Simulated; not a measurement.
**Zr3N4 (I-43d): the dielectric response by several routes**

How strongly does Zr3N4 (I-43d) screen? Routes: perturbation theory, a sum over states and the RPA step of G0W0.

Program: an electronic-structure code. Level of theory: linear response on PBE, plane waves, PAW. Results are calculated unless marked as measured.

## Step 1: Set-up

Symmetry: I-43d, No. 220, cubic system. The conventional cell has a = 6.740 Å, b = 6.740 Å, c = 6.740 Å, α = 90.00°, β = 90.00°, γ = 90.00°. Nearest to Zr lie 8 N at 2.19 to 2.49 Å. Nearest to N lie 6 Zr at 2.19 to 2.49 Å. Farther neighbours and most contacts between anions are not listed.

As a file:

```cif
data_structure
_symmetry_space_group_name_H-M 'I-43d'
_symmetry_Int_Tables_number 220
_cell_length_a 6.7400
_cell_length_b 6.7400
_cell_length_c 6.7400
_cell_angle_alpha 90.000
_cell_angle_beta 90.000
_cell_angle_gamma 90.000
_cell_volume 306.18
loop_
_atom_site_label
_atom_site_type_symbol
_atom_site_symmetry_multiplicity
_atom_site_Wyckoff_symbol
_atom_site_fract_x
_atom_site_fract_y
_atom_site_fract_z
_atom_site_occupancy
Zr1 Zr 12 a 0.37500 0.00000 0.25000 1
N1 N 16 c 0.06300 0.06300 0.06300 1
```

The cell and positions come from the Crystallography Open Database and are kept as given unless a step says otherwise.

## Step 2: Response to a homogeneous field

ε∞ sets how strongly the crystal screens. Perturbation theory gives it with local fields and without a sum over empty bands.

This step: dielectric response by perturbation theory, PBE, plane waves, PAW; PAW set soft_1.

Contents of input.yaml:

```yaml
crystal:
  lattice:
    - [-3.37, 3.37, 3.37]
    - [3.37, -3.37, 3.37]
    - [3.37, 3.37, -3.37]
  atoms:
    - { symbol: Zr, position: [0.25, 0.625, 0.375] }
    - { symbol: Zr, position: [0.375, 0.25, 0.625] }
    - { symbol: Zr, position: [0.75, 0.875, 0.125] }
    - { symbol: Zr, position: [0.125, 0.75, 0.875] }
    - { symbol: Zr, position: [0.625, 0.375, 0.25] }
    - { symbol: Zr, position: [0.875, 0.125, 0.75] }
    - { symbol: "N", position: [0.126, 0.126, 0.126] }
    - { symbol: "N", position: [0.874, 0.5, 0.0] }
    - { symbol: "N", position: [0.5, 0.0, 0.374] }
    - { symbol: "N", position: [0.0, 0.874, 0.5] }
    - { symbol: "N", position: [0.374, 0.5, 0.0] }
    - { symbol: "N", position: [0.626, 0.626, 0.626] }
    - { symbol: "N", position: [0.0, 0.374, 0.5] }
    - { symbol: "N", position: [0.5, 0.0, 0.874] }
kpoints:
  mp_grid: { grid: [4, 4, 4] }
hamiltonian:
  xc: pbe
  pseudopotentials: { kind: paw, paw: { folder: soft_1 } }
scf:
  occupations: { method: fixed }
dielectric: {}
```

On the command line:

```console
> dft run input.yaml --threads 2 --pin off --max-ram 73728MiB --backend cuda --events-out ev --progress --plain --runs-dir out --devices 1 --max-vram 13GiB
```

Numbers of over 12 decimals in the logs are rounded to 6 here.

The program printed:

```text
GPUs: using 1 of 1 available (devices: 1).
Engine: dft, x86_64-unknown-linux-gnu
Pseudopotentials: kind: paw
Pseudopotential: Zr, paw, valence charge 12, recommended cutoff 420 eV (normal), soft_1/Zr.paw
Pseudopotential: N, paw, valence charge 5, recommended cutoff 420 eV (normal), soft_1/N.paw
Functional definition: PBE
  parameter kappa = 0.804
  parameter beta = 0.066725
  exchange = pbe_x(kappa = kappa, mu = beta*pi^2/3)
  correlation = pbe_c(beta = beta)
device memory: the entry about to start is reckoned to put 2.6 GiB on a device that reports 55.3 GiB free (of which the cap on the GPU budget leaves the run 13.0 GiB)
GPU FFT provider: cuFFT
GPU libraries: cuBLAS 13.8.2, cuFFT 12.4.0, cuSOLVER 12.3.4
Crystal: 14 atoms, lattice volume = 153.091 Å³
Basis set: ecut = 420 eV, 3043 PW (Γ), exchange–correlation on 80×80×80 points (8 copies of the dense FFT grid, shifted against one another)
Bands: 70, of which v1, the nominal top of the filled ones, is band 56 counted from 1 (55 counted from 0)
Symmetry: 24 space group operations
k-points: 18 of 64 (irreducible under 4 space group operations, time reversal used)
Non-local potential: Zr, projectors of the file, l = 0: 3, l = 1: 2, l = 2: 2, l = 3: 1
Non-local potential: N, projectors of the file, l = 0: 2, l = 1: 2, l = 2: 1
PAW form: soft (Blöchl's): semilocal exchange-correlation on the pseudo side does not see the compensation charge
PAW one-centre angular grid: Zr, 590 points (default); XC on 64 Gauss nodes
PAW one-centre angular grid: N, 110 points (default); XC on 64 Gauss nodes
Initial density: superposition of atomic densities (chi_scale 0.1, normalization cell, long waves kept (reshape's long-wave potential 0.00 eV rms))
Initial wavefunctions: pseudopotential atomic-orbital guess
GPU buffer pool allocated for 64000 grid points (all kernels)
GPU transforms: local potential and band sums: pruned to the plane-wave sphere, on 40×40×40
Functional: x = pbe(κ = 0.804, μ = 0.219515), c = pbe(β = 0.066725)
SCF iter   1: F=—  HF=-28197.921920 eV  |F-HF|=—  |Δ(HF+E_count)|=         —  Δρ=7.53e-2  dr2=1.05e1  ethr=3.10e-3  ⟨swp⟩=3.9  Hψ=3917  notcnv=0  defer=175
preconditioner: auto → Resta (q_TF=auto, 2.590 Å⁻¹)  ε∞=4.1  [insulator: Δε(μ)=1.594 eV  Ē_g=16.973 eV  n_scr=42 (ndim 8)  ℏωp=30.0 eV  f_vac=0.000  ε∞_Penn≈4.1]
SCF iter   2: F=—  HF=-28195.972082 eV  |F-HF|=—  |Δ(HF+E_count)|=    1.95e0  Δρ=3.79e-2  dr2=1.07e0  ethr=3.10e-3  ⟨swp⟩=2.8  Hψ=2160  notcnv=0  defer=156
SCF iter   3: F=—  HF=-28195.885974 eV  |F-HF|=—  |Δ(HF+E_count)|=   8.61e-2  Δρ=1.84e-2  dr2=2.84e-1  ethr=9.59e-4  ⟨swp⟩=2.0  Hψ=1599  notcnv=0  defer=198
SCF iter   4: F=—  HF=-28195.904673 eV  |F-HF|=—  |Δ(HF+E_count)|=   1.87e-2  Δρ=5.89e-3  dr2=3.07e-2  ethr=2.54e-4  ⟨swp⟩=2.0  Hψ=1157  notcnv=0  defer=208
SCF iter   5: F=—  HF=-28195.909366 eV  |F-HF|=—  |Δ(HF+E_count)|=   4.69e-3  Δρ=9.21e-4  dr2=7.75e-4  ethr=2.74e-5  ⟨swp⟩=2.6  Hψ=1641  notcnv=0  defer=212
SCF iter   6: F=—  HF=-28195.909339 eV  |F-HF|=—  |Δ(HF+E_count)|=   2.67e-5  Δρ=1.25e-4  dr2=1.54e-5  ethr=6.92e-7  ⟨swp⟩=2.4  Hψ=2209  notcnv=0  defer=190
SCF iter   7: F=—  HF=-28195.909304 eV  |F-HF|=—  |Δ(HF+E_count)|=   3.56e-5  Δρ=1.38e-5  dr2=1.76e-7  ethr=1.38e-8  ⟨swp⟩=2.7  Hψ=1851  notcnv=0  defer=147
SCF iter   8: F=—  HF=-28195.909304 eV  |F-HF|=—  |Δ(HF+E_count)|=   3.38e-8  Δρ=1.69e-6  dr2=2.90e-9  ethr=1.57e-10  ⟨swp⟩=2.3  Hψ=2145  notcnv=0  defer=147
SCF iter   9: F=—  HF=-28195.909304 eV  |F-HF|=—  |Δ(HF+E_count)|=  8.00e-11  Δρ=3.45e-7  dr2=1.33e-10  ethr=2.59e-12  ⟨swp⟩=2.0  Hψ=2076  notcnv=0  defer=147
SCF iter  10: F=-28195.909304 eV  HF=-28195.909304 eV  |F-HF|=3.64e-12  |Δ(HF+E_count)|=  5.46e-11  Δρ=5.27e-8  dr2=2.24e-12  ethr=1.00e-12  ⟨swp⟩=9.9  Hψ=4212  notcnv=0
SCF 1 converged in 10 iterations: F = -28195.909304 eV  dr2 = 2.24e-12
  greatest PAW one-centre occupation: 0.997 electrons in one spin orbital (limit 2), on the Zr atom at site 0 (counted from 0), in its partial waves of l = 0
the response reads at least the filled bands of the reference SCF and the lowest empty band at each k-point, and that SCF's band table does not vouch for those bands. The notice of the band table in this run's record says why
device memory: the entry about to start is reckoned to put 0.1 GiB (of the 0.1 GiB reckoned in all, the device holds 0.1 GiB already) on a device that reports 54.9 GiB free (of which the cap on the GPU budget leaves the run 12.9 GiB)
device memory: the entry about to start is reckoned to put 1.8 GiB (of the 1.8 GiB reckoned in all, the device holds 0.1 GiB already) on a device that reports 54.9 GiB free (of which the cap on the GPU budget leaves the run 12.9 GiB)
DFPT response loops at Γ: preconditioner auto → Resta (q_TF=auto, 2.590 Å⁻¹)  ε∞=9.3 (no band partly filled); β = 1.00, the filter's whole step (`scf.mixing.beta` (0.50) is not read by the response loops at its default; to damp them type it under 1.00, their step now; it binds the ground state too); Broyden in place of MSR1
── the response to a field inside a basis, on 4×4×4 k-points: an SCF that follows is theirs, and a resumed run solves both again ──
device memory: the entry about to start is reckoned to put 0.4 GiB on a device that reports 53.0 GiB free (of which the cap on the GPU budget leaves the run 12.9 GiB)
GPU FFT provider: cuFFT
GPU libraries: cuBLAS 13.8.2, cuFFT 12.4.0, cuSOLVER 12.3.4
Bands: 57, of which v1, the nominal top of the filled ones, is band 56 counted from 1 (55 counted from 0)
k-points: 6 of 64 (time reversal used)
Initial density: handed on by an earlier stage of this run
Initial wavefunctions: pseudopotential atomic-orbital guess (no wavefunctions were taken with the density)
GPU buffer pool allocated for 64000 grid points (all kernels)
GPU transforms: band sums: pruned to the plane-wave sphere, on 40×40×40
Eigensolver: Dense (6 Hₖ)
SCF iter   1: F=—  HF=-28195.003825 eV  |F-HF|=—  |Δ(HF+E_count)|=         —  Δρ=7.31e-4  dr2=3.33e-4  ethr=1.00e-1
preconditioner: auto → Resta (q_TF=auto, 2.590 Å⁻¹)  ε∞=4.9  [insulator: Δε(μ)=1.235 eV  Ē_g=15.218 eV  n_scr=42 (ndim 8)  ℏωp=30.0 eV  f_vac=0.000  ε∞_Penn≈4.9]
SCF iter   2: F=—  HF=-28195.003946 eV  |F-HF|=—  |Δ(HF+E_count)|=   1.20e-4  Δρ=4.32e-4  dr2=1.16e-4  ethr=2.97e-7
SCF iter   3: F=—  HF=-28195.004012 eV  |F-HF|=—  |Δ(HF+E_count)|=   6.66e-5  Δρ=7.82e-5  dr2=1.13e-5  ethr=1.04e-7
SCF iter   4: F=—  HF=-28195.004010 eV  |F-HF|=—  |Δ(HF+E_count)|=   2.06e-6  Δρ=2.45e-5  dr2=3.18e-7  ethr=1.01e-8
SCF iter   5: F=-28195.004011 eV  HF=-28195.004010 eV  |F-HF|=6.10e-9  |Δ(HF+E_count)|=   2.65e-7  Δρ=3.44e-6  dr2=1.24e-8  ethr=2.84e-10
SCF 1 converged in 5 iterations: F = -28195.004011 eV  dr2 = 1.24e-8
  greatest PAW one-centre occupation: 0.997 electrons in one spin orbital (limit 2), on the Zr atom at site 5 (counted from 0), in its partial waves of l = 0
device memory: the entry about to start is reckoned to put 0.1 GiB on a device that reports 54.3 GiB free (of which the cap on the GPU budget leaves the run 12.9 GiB)
device memory: the entry about to start is reckoned to put 1.8 GiB on a device that reports 52.9 GiB free (of which the cap on the GPU budget leaves the run 12.8 GiB)
DFPT response loops at Γ: preconditioner auto → Resta (q_TF=auto, 2.590 Å⁻¹)  ε∞=7.0 (no band partly filled); β = 1.00, the filter's whole step (`scf.mixing.beta` (0.50) is not read by the response loops at its default; to damp them type it under 1.00, their step now; it binds the ground state too); Broyden in place of MSR1
SCF converged after 10 iterations
Free energy (F): -28195.909304 eV
Harris-Foulkes:  -28195.909304 eV  (|F-HF|=3.64e-12)
Internal energy: -28195.909304 eV  (E = F + TS)
E sigma→0 (E₀):  -28195.909304 eV
Fermi energy:    16.198235 eV
--- Per-component energies (eV) ---
  E_band       = -90.198451
  E_kinetic    = 2944.496356
  E_local      = -3615.780017  (includes V_loc(G=0)·N_el)
  E_nonlocal   = 716.030575
  E_hartree    = 1153.942853
  E_xc         = -1419.402265
  E_vxc        = -1720.502903  (∫ρ·V_xc dr)
  E_paw        = -18802.738823  (= ΣΔE_a)
  E_vpaw       = -722.334497  (= ΣTr[D̂ρ^β])
  E_aug_tail   = 0.006327  (compensation charges beyond the density's cutoff)
  E_ewald      = -9172.464309
  E_smearing   = -0.000000  (= −TS)
  E_closure    = -0.000000  (closes the sum)
  Σ components = -28195.909304   (vs F -28195.909304, Δ=0.00e0)
--- Band table (eV; the first three rows and the last of 18) ---
  k-point 0: bands = [... 52 lower, 14.9531, 16.1982, 16.1982, 16.1982, 16.8877, 16.8877, 17.7006, 17.7006, ... 10 higher]
  k-point 1: bands = [... 52 lower, 14.9155, 15.3059, 15.6773, 15.8969, 17.6061, 17.7159, 18.2277, 18.2428, ... 10 higher]
  k-point 2: bands = [... 52 lower, 14.6710, 14.6710, 15.2926, 15.2926, 18.4557, 18.4557, 18.5397, 18.5397, ... 10 higher]
  k-point 17: bands = [... 52 lower, 15.6430, 15.6430, 15.6430, 15.6430, 19.6000, 19.6000, 19.6000, 19.6000, ... 10 higher]
--- Dielectric response (ions clamped): 3 representative field directions + reference, inside a basis on a mesh of 64 k-points (Σ response iterations 15) ---
  ε∞ (high-frequency dielectric tensor):
       12.345695     0.000000     0.000000
        0.000000    12.345695     0.000000
        0.000000     0.000000    12.345695
  Born effective charges Z* (e; rows j = field, columns β = displacement):
    site 0:
         4.57602    0.00000    0.00000
         0.00000    5.26371    0.23824
         0.00000   -0.23824    5.26371
    site 1:
         5.26371    0.00000   -0.23824
        -0.00000    4.57602    0.00000
         0.23824    0.00000    5.26371
    site 2:
         4.57602    0.00000    0.00000
         0.00000    5.26371   -0.23824
        -0.00000    0.23824    5.26371
    site 3:
         5.26371    0.00000    0.23824
         0.00000    4.57602    0.00000
        -0.23824    0.00000    5.26371
    site 4:
         5.26371    0.23824    0.00000
        -0.23824    5.26371    0.00000
         0.00000    0.00000    4.57602
    site 5:
         5.26371   -0.23824    0.00000
         0.23824    5.26371    0.00000
        -0.00000    0.00000    4.57602
    site 6:
        -3.77586   -0.29335   -0.00971
        -0.00971   -3.77586   -0.29335
        -0.29335   -0.00971   -3.77586
    site 7:
        -3.77586    0.00971    0.29335
         0.29335   -3.77586   -0.00971
         0.00971   -0.29335   -3.77586
    site 8:
        -3.77586   -0.29335    0.00971
        -0.00971   -3.77586    0.29335
         0.29335    0.00971   -3.77586
    site 9:
        -3.77586    0.00971   -0.29335
         0.29335   -3.77586    0.00971
        -0.00971    0.29335   -3.77586
    site 10:
        -3.77586    0.29335    0.00971
         0.00971   -3.77586   -0.29335
         0.29335   -0.00971   -3.77586
    site 11:
        -3.77586   -0.00971   -0.29335
        -0.29335   -3.77586   -0.00971
        -0.00971   -0.29335   -3.77586
    site 12:
        -3.77586    0.29335   -0.00971
         0.00971   -3.77586    0.29335
        -0.29335    0.00971   -3.77586
    site 13:
        -3.77586   -0.00971    0.29335
        -0.29335   -3.77586    0.00971
         0.00971    0.29335   -3.77586
  Z* charge neutrality: 5.432e-2 e pre-enforcement
  solved inside a basis spanned on kpoints, on 4×4×4 k-points, its susceptibility summed on 8×8×8: ε∞ is read to err by 5.7e-2, Z* by 3.4e-2 e (field_mesh: kpoints solves on kpoints); Z* is corrected for what the basis lacks
```

Wall time 25 s (1 × NVIDIA H100 80GB HBM3 (shared by 6 runs) with 2 threads of AMD EPYC 7R13 (Zen 3), shared host); peak memory 1.8 GiB; 38 s of CPU time.

In the SCF lines HF is the Harris–Foulkes energy and dr2 the Hartree energy of the density residual, in eV; the loop may stop once dr2 is under the threshold and the program's other checks hold. Hψ counts applications of the Hamiltonian.

Numbers from this step:

| Item | Value |
| --- | --- |
| stated error of ε∞ | 0.057 |

One over ε∞ averages 0.08, well under the quarter of exact exchange in PBE0, which by this rule of thumb may open the gap too far.

High-frequency dielectric tensor:

```
12.35  0.00  0.00
 0.00 12.35  0.00
 0.00  0.00 12.35
```

Born effective charge (e), principal values of the symmetric part by kind of site:

```csv
atom,atoms with these values,low,middle,high,mean
Zr1,6,4.58,5.26,5.26,5.03
N7,8,-4.08,-3.62,-3.62,-3.78
```

In full for N7:

```
-3.78 -0.29 -0.01
-0.01 -3.78 -0.29
-0.29 -0.01 -3.78
```

## Step 3: Independent-particle spectrum

The independent-particle spectrum shows where the oscillator strength lies, before excitons and local fields.

This step: independent-particle optics on PBE, plane waves, PAW; PAW set soft_1.

input.yaml, as its differences from that of step 2:

```diff
@@ -21,3 +21,3 @@
 kpoints:
-  mp_grid: { grid: [4, 4, 4] }
+  mp_grid: { grid: [6, 6, 6] }
 hamiltonian:
@@ -27,2 +27,4 @@
   occupations: { method: fixed }
-dielectric: {}
+  n_extra_bands: 104
+output:
+  optics: { e_range: [0, 25], de: 0.1, sigma: 0.2 }
```

The program printed:

```text
[...]
GPUs: using 1 of 1 available (devices: 1).
[...]
GPU FFT provider: cuFFT
GPU libraries: cuBLAS 13.8.2, cuFFT 12.4.0, cuSOLVER 12.3.4
Crystal: 14 atoms, lattice volume = 153.091 Å³
Basis set: ecut = 420 eV, 3043 PW (Γ)
Bands: 160, of which v1, the nominal top of the filled ones, is band 56 counted from 1 (55 counted from 0)
Symmetry: 24 space group operations
[...]
k-points: 16 of 216 (time reversal used)
[...]
GPU buffer pool allocated for 64000 grid points (all kernels)
[...]
SCF iter   1: F=—  HF=-28197.921475 eV  |F-HF|=—  |Δ(HF+E_count)|=         —  Δρ=7.53e-2  dr2=1.05e1  ethr=3.10e-3  ⟨swp⟩=4.0  Hψ=8341  notcnv=0  defer=1562
[...]
SCF iter   9: F=-28195.910391 eV  HF=-28195.910391 eV  |F-HF|=0.00e0  |Δ(HF+E_count)|=  5.57e-10  Δρ=5.54e-8  dr2=2.68e-12  ethr=1.00e-12  ⟨swp⟩=12.3  Hψ=18320  notcnv=0
SCF 1 converged in 9 iterations: F = -28195.910391 eV  dr2 = 2.68e-12
[...]
Optics k sum: 0 of 16 k-points
Optics k sum: 1 of 16 k-points
[...]
Optics k sum: 16 of 16 k-points
[...]
SCF converged after 9 iterations
Free energy (F): -28195.910391 eV
[...]
Internal energy: -28195.910391 eV  (E = F + TS)
E sigma→0 (E₀):  -28195.910391 eV
Fermi energy:    16.198199 eV
[...]
--- Band table (eV; the first three rows and the last of 16) ---
  k-point 0: bands = [... 52 lower, 14.9531, 16.1982, 16.1982, 16.1982, 16.8877, 16.8877, 17.7007, 17.7007, ... 100 higher]
  k-point 1: bands = [... 52 lower, 14.8875, 15.7262, 15.9592, 16.0670, 17.2634, 17.3267, 17.9483, 18.0165, ... 100 higher]
  k-point 2: bands = [... 52 lower, 14.9306, 14.9899, 15.3429, 15.6889, 17.9703, 18.0730, 18.3552, 18.5715, ... 100 higher]
  k-point 15: bands = [... 52 lower, 15.6430, 15.6430, 15.6430, 15.6430, 19.6000, 19.6000, 19.6000, 19.6000, ... 100 higher]
```

It took 18 s on 1 × NVIDIA H100 80GB HBM3 (shared by 6 runs) with 2 threads; peak memory 2.2 GiB; 21 s of CPU time.

Numbers from this step:

- ε∞ without local fields (xx, yy, zz): 12.58, 12.58, 12.58
- electrons in the f-sum (xx, yy, zz): 90.66, 90.66, 90.66
- bands in the explicit sum (the static value is completed to all bands): 160

The sum gives ε∞ = 12.58 without local fields.

(Continued in part 2 of 2.)

[Paths, hosts, dates, memory and timing lines, banners, echoed tables and standing remarks are left out of the program output.]

[Logs are printed without paths, hosts, clocks, repeated set-up lines and the standing remarks that a program may print on its own settings, such as how far it seeks lower states.]

[Runs of the session that timed out or met a known fault of the program may be left out.]

[Cells called generated may have been cut or substituted from an entry of the Crystallography Open Database or the Materials Project.]

[Hosts, paths, dates, database ids (printed as entryN), source tags and the programs' standing remarks are cut or masked in the printed files.]
